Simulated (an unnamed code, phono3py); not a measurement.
# Heat carried by phonons in SrCl2 (Fm-3m), part 6 of 6

Aim: the lattice thermal conductivity of SrCl2 against temperature, and which phonons carry it.

Experimental results on record:
- thermal conductivity 2.3 W/m/K near room temperature (given in “Predicting the lattice thermal conductivity of solids by solving the Boltzmann transport equation: AFLOW - AAPL an automated, accurate and efficient framework”, 2017, arXiv:1611.05481)

unnamed code; DFT RPBE, scalar-relativistic, plane waves, PAW.

So far, κ at 300 K (relaxation time) (W/m/K): step 8 (third-order constants on small settings) 1.31. Also highest frequency (cm⁻¹): step 7 (stability check by linear response) 206; step 8 206. The relaxed cell has a = 7.181 Å (conventional setting).

### 9. Anharmonic force constants and conductivity, pair cutoff 3.741 Å, distances inside cutoff 2 (continued)

The spectral kappa at 300 K by frequency; read off at these points; values in W/m/K/THz:

| frequency (THz) | relaxation time (W/m/K/THz) | full solution (W/m/K/THz) |
| --- | --- | --- |
| 0.10 | 0 | 0 |
| 0.30 | 0.307 | 0.308 |
| 0.50 | 0.222 | 0.223 |
| 0.70 | 0.252 | 0.253 |
| 0.90 | 0.303 | 0.305 |
| 1.10 | 0.303 | 0.306 |
| 1.30 | 0.380 | 0.385 |
| 1.50 | 0.245 | 0.247 |
| 1.70 | 0.390 | 0.392 |
| 1.90 | 0.185 | 0.187 |
| 2.10 | 0.333 | 0.334 |
| 2.30 | 0.309 | 0.315 |
| 2.50 | 0.208 | 0.213 |
| 2.70 | 0.234 | 0.241 |
| 2.90 | 0.182 | 0.185 |
| 3.30 | 0.117 | 0.124 |
| 3.50 | 0.0946 | 0.101 |
| 3.70 | 0.139 | 0.145 |
| 3.90 | 0.175 | 0.187 |
| 4.10 | 0.111 | 0.119 |
| 4.30 | 0.0975 | 0.101 |
| 4.50 | 0.0566 | 0.0574 |
| 4.70 | 0.0350 | 0.0347 |
| 4.90 | 0.0232 | 0.0224 |
| 5.10 | 0.0128 | 0.0123 |
| 5.30 | 0.0131 | 0.0118 |
| 5.50 | 0.0182 | 0.0150 |
| 5.70 | 0.0132 | 0.0102 |
| 5.90 | 0.00836 | 0.00622 |
| 6.10 | 0.00155 | 0.00142 |

Relaxation-time solution. Table of share of κ carried by shorter paths by mean free path:

| mean free path (nm) | 50 K | 300 K | 800 K |
| --- | --- | --- | --- |
| 0.316 | 0 | 0.018 | 0.16 |
| 0.464 | 0 | 0.046 | 0.291 |
| 0.681 | 0 | 0.104 | 0.43 |
| 1 | 0.001 | 0.199 | 0.519 |
| 1.47 | 0.002 | 0.336 | 0.567 |
| 2.15 | 0.005 | 0.47 | 0.628 |
| 3.16 | 0.016 | 0.524 | 0.698 |
| 4.64 | 0.037 | 0.588 | 0.754 |
| 6.81 | 0.079 | 0.655 | 0.821 |
| 10 | 0.13 | 0.72 | 0.88 |
| 14.7 | 0.204 | 0.793 | 0.886 |
| 21.5 | 0.328 | 0.852 | 0.917 |
| 31.6 | 0.395 | 0.878 | 1 |
| 46.4 | 0.466 | 0.916 | 1 |
| 68.1 | 0.534 | 0.934 | 1 |
| 100 | 0.617 | 1 | 1 |
| 147 | 0.706 | 1 | 1 |
| 215 | 0.783 | 1 | 1 |
| 316 | 0.817 | 1 | 1 |
| 464 | 0.852 | 1 | 1 |
| 681 | 0.872 | 1 | 1 |
| 1000 | 1 | 1 | 1 |

300 K; a sample spread over frequency. Mode lifetimes, by row, the first 40 of 90 rows:

| q1 | q2 | q3 | branch | frequency (THz) | rms speed (km/s) | three-phonon rate (1/ps) | isotope rate (1/ps) | lifetime (ps) | mean free path (nm) |
| --- | --- | --- | --- | --- | --- | --- | --- | --- | --- |
| 0 | 0.0667 | 0.0667 | 1 | 0.259 | 1.42 | 0.109 | 1.63e-7 | 9.16 | 13 |
| 0 | 0.0667 | -0.0667 | 2 | 0.722 | 2.62 | 0.0609 | 2.35e-5 | 16.4 | 43 |
| 0.0667 | 0.1333 | 0.2 | 2 | 0.909 | 3.01 | 0.245 | 5.64e-5 | 4.08 | 12.3 |
| 0 | 0.1333 | -0.2 | 1 | 1.116 | 2.09 | 0.812 | 1.38e-4 | 1.23 | 2.57 |
| 0 | 0.4667 | 0.4667 | 1 | 1.297 | 2.42 | 2.84 | 5.18e-4 | 0.352 | 0.853 |
| 0.0667 | 0.2 | -0.2 | 1 | 1.354 | 1.92 | 1.09 | 4.38e-4 | 0.919 | 1.77 |
| 0 | 0.1333 | -0.2667 | 1 | 1.459 | 2.12 | 0.827 | 6.15e-4 | 1.21 | 2.56 |
| 0 | 0.1333 | -0.2 | 2 | 1.546 | 1.37 | 0.444 | 6.26e-4 | 2.25 | 3.09 |
| 0 | 0 | 0.3333 | 2 | 1.586 | 1.16 | 0.49 | 7.16e-4 | 2.04 | 2.37 |
| 0 | 0.0667 | 0.4 | 1 | 1.655 | 0.88 | 0.61 | 9.80e-4 | 1.64 | 1.44 |
| 0 | 0.4 | 0.4 | 2 | 1.683 | 1.44 | 1.62 | 0.00181 | 0.616 | 0.885 |
| 0 | 0 | 0.4 | 2 | 1.714 | 0.63 | 0.696 | 0.00137 | 1.43 | 0.902 |
| 0 | 0.3333 | 0.4667 | 1 | 1.77 | 1.25 | 1.43 | 0.00227 | 0.696 | 0.867 |
| 0 | 0.0667 | -0.4667 | 1 | 1.79 | 0.1 | 0.831 | 0.002 | 1.2 | 0.124 |
| 0.0667 | 0.2 | -0.2667 | 2 | 1.809 | 0.96 | 0.922 | 0.00244 | 1.08 | 1.03 |
| 0 | 0.2 | -0.4 | 1 | 1.845 | 0.23 | 1.05 | 0.00206 | 0.954 | 0.219 |
| 0 | 0.4 | 0.4667 | 3 | 1.881 | 1.57 | 1.5 | 0.00143 | 0.668 | 1.05 |
| 0.1333 | 0.4 | -0.4667 | 2 | 1.916 | 0.78 | 1.22 | 0.00149 | 0.821 | 0.643 |
| 0.0667 | 0.4 | -0.3333 | 2 | 1.953 | 0.35 | 1.25 | 0.0021 | 0.796 | 0.28 |
| 0.1333 | 0.4 | -0.3333 | 2 | 1.984 | 0.38 | 1.35 | 0.00204 | 0.738 | 0.279 |
| 0 | 0.1333 | 0.2 | 3 | 2.025 | 3.79 | 0.322 | 0.00175 | 3.09 | 11.7 |
| 0 | 0.3333 | 0.4667 | 3 | 2.069 | 3.33 | 2.25 | 0.0033 | 0.444 | 1.48 |
| 0.0667 | 0.3333 | -0.4667 | 3 | 2.183 | 2.15 | 1.96 | 0.00266 | 0.51 | 1.1 |
| 0.1333 | 0.3333 | -0.4 | 3 | 2.262 | 3.07 | 2.14 | 0.00365 | 0.467 | 1.44 |
| 0.0667 | 0.1333 | 0.3333 | 3 | 2.388 | 2.41 | 0.911 | 0.00143 | 1.1 | 2.64 |
| 0.0667 | 0.4667 | -0.4667 | 5 | 2.442 | 2.11 | 1.94 | 0.00358 | 0.514 | 1.08 |
| 0 | 0.2 | -0.4667 | 3 | 2.565 | 2.97 | 1.9 | 0.00447 | 0.526 | 1.56 |
| 0 | 0.2 | -0.2 | 3 | 2.609 | 2.09 | 0.758 | 0.00274 | 1.31 | 2.75 |
| 0.0667 | 0.2 | -0.2 | 3 | 2.648 | 1.83 | 0.987 | 0.00337 | 1.01 | 1.85 |
| 0 | 0.2 | -0.3333 | 3 | 2.694 | 0.87 | 1.97 | 0.00433 | 0.506 | 0.439 |
| 0 | 0.1333 | 0.4 | 3 | 2.74 | 1.08 | 1.51 | 0.00604 | 0.659 | 0.714 |
| 0 | 0.2 | 0.3333 | 3 | 2.775 | 1.34 | 1.45 | 0.00717 | 0.685 | 0.916 |
| 0 | 0.2667 | 0.3333 | 4 | 2.803 | 0.75 | 2.47 | 0.00705 | 0.403 | 0.304 |
| 0 | 0.2667 | -0.3333 | 3 | 2.843 | 1.48 | 2.08 | 0.0025 | 0.48 | 0.708 |
| 0.1333 | 0.3333 | -0.2667 | 4 | 2.885 | 1.43 | 1.99 | 0.0031 | 0.501 | 0.717 |
| 0 | 0.0667 | -0.4 | 3 | 2.928 | 1.49 | 2.04 | 0.00544 | 0.488 | 0.728 |
| 0.2 | 0.4667 | -0.2667 | 4 | 2.977 | 2.15 | 2.34 | 0.00196 | 0.427 | 0.92 |
| 0.1333 | 0.4 | -0.4667 | 5 | 3.002 | 2.5 | 3.04 | 0.0103 | 0.328 | 0.821 |
| 0.0667 | 0.1333 | 0.2667 | 4 | 3.05 | 0.91 | 2.25 | 0.00778 | 0.444 | 0.402 |
| 0 | 0.1333 | 0.3333 | 4 | 3.101 | 1.13 | 2.64 | 0.00872 | 0.377 | 0.427 |

Without the LO-TO term. Gamma linewidths, by row:

| branch | frequency (cm⁻¹) | three-phonon rate (1/ps) | isotope rate (1/ps) | FWHM (cm⁻¹) |
| --- | --- | --- | --- | --- |
| 4 | 107.1 | 0.85 | 0.0104 | 4.57 |
| 5 | 107.1 | 0.85 | 0.0104 | 4.57 |
| 6 | 107.1 | 0.85 | 0.0104 | 4.57 |
| 7 | 159.1 | 2.32 | 0.0648 | 12.7 |
| 8 | 159.1 | 2.32 | 0.0648 | 12.7 |
| 9 | 159.1 | 2.32 | 0.0648 | 12.7 |

W/m/K, third of the trace; RTA populations with a boundary rate v/L added to each mode (Matthiessen's rule). Kappa by grain size, by row:

| T (K) | bulk | 10 nm | 30 nm | 100 nm | 300 nm | 1000 nm | 10000 nm | 100000 nm |
| --- | --- | --- | --- | --- | --- | --- | --- | --- |
| 100 | 2.999 | 1.342 | 1.878 | 2.366 | 2.68 | 2.875 | 2.985 | 2.998 |
| 300 | 0.9851 | 0.6591 | 0.7965 | 0.8984 | 0.9493 | 0.9732 | 0.9838 | 0.9849 |
| 600 | 0.4927 | 0.3772 | 0.432 | 0.468 | 0.4833 | 0.4897 | 0.4924 | 0.4927 |

W/m/K, third of the trace; RTA populations with the isotope rates scaled. Kappa by mass disorder, by row:

| T (K) | no isotopes | as typed | variance x 3 | variance x 10 | variance x 30 |
| --- | --- | --- | --- | --- | --- |
| 100 | 3.023 | 2.999 | 2.954 | 2.816 | 2.529 |
| 300 | 0.9879 | 0.9851 | 0.9795 | 0.9613 | 0.9163 |
| 600 | 0.4934 | 0.4927 | 0.4913 | 0.4865 | 0.4739 |

At 300 K the relaxation-time value is 1.21 W/(m K).

### 10. Levels and costs side by side

Ladder, by row:

| cells or q mesh | k mesh | pair cutoff | atoms in the supercell | q-mesh of the transport sums | κ at 300 K (relaxation time) (W/m/K) | κ at 300 K (full solution) (W/m/K) | core-minutes |
| --- | --- | --- | --- | --- | --- | --- | --- |
| 4x4x4 | 4x4x4 | 3.26 | 24 | 9×9×9 | 1.311 | 1.314 | 14.4 |
| 4x4x4 | 4x4x4 | 3.741 | 24 | 15×15×15 | 1.208 | 1.223 | 21 |

### 11. Outcome

| Property | Result |
| --- | --- |
| highest frequency | 206.5 cm⁻¹ |
| Debye temperature from the second moment | 228 K |
| κ at 300 K (relaxation time) | 1.208 W/m/K |
| κ at 300 K (full solution) | 1.223 W/m/K |
| mean free path at half of κ | 2.52 nm |
| share of κ above the three lowest branches | 0.273 |

In words: The lattice of SrCl2 conducts 1.22 W/(m K) at 300 K by RPBE (mean over directions). The full solution lies +1 % from the relaxation-time value at 300 K, so the relaxation-time approximation serves here. Above 300 K the relaxation-time κ falls as T^-0.74; the coherence part, which does not fall like the populations, is one cause of the flatter curve. Grains of 100 nm would keep 91 % of the bulk value at 300 K, and grains of 1 µm 99 %. Removing the natural isotope disorder raises κ at 300 K by 0 %. The first rung (24 atoms, cutoff 3.26 Å) gave 1.31 W/(m K) by relaxation time for 0.69 times the cost of the last; short cutoffs miss scattering channels and can err either way, and the meshes changed too. A measured thermal conductivity near room temperature is 2.3 W/m/K (arXiv:1611.05481); the calculated 1.22 W/m/K differs by -47 %. The relaxed cell is 9 % larger in volume than the database cell, which softens most phonons and usually lowers κ; no run here tested that. Missing scattering can't explain a value that is too low; the supercell, the cutoff, the meshes, the functional and the use of 0 K frequencies can. The sum rules changed one orbit of cubic constants by up to 7 %. Below 100 K the values hang on the q-mesh and, in a real crystal, on its size. The conductivities include the coherence part between close branches; the shares for grains, isotopes, branches and paths are of the relaxation-time populations alone. Cubic couplings among atoms farther apart than the pair cutoff are dropped, and neither the cutoff nor the q-mesh was shown to be converged here. The interpolation has no quadrupole term, so branches near the zone centre are less sure, since this crystal has sites that are not centres of inversion. The PAW files were made for PBE and are used here under another functional, for which the program regenerates the frozen cores. The cell of these runs is 9 % larger in volume than the database cell; frequencies and all that rests on them shift with it.

Run time: 5.4 min on 4 threads of Arm Neoverse V1, shared host (unnamed code, finite-displacement phonons and thermal conductivity, RPBE, SrCl2, 3 atoms in the unit cell, k-mesh 4×4×4, cutoff 420 eV, q-mesh 4×4×4, third-order supercell 2×2×2, dense mesh 15×15×15).

[Hosts, paths, dates, database ids (printed as entryN), source tags and the programs' standing remarks are cut or masked in the printed files.]

[A step with changed settings may run another functional than the one named; its input shows which.]

[Pressures of single members of a volume series are the stress at the run's cutoff; with an incomplete basis they can lie off −dE/dV of the same runs, and they are not shown converged.]
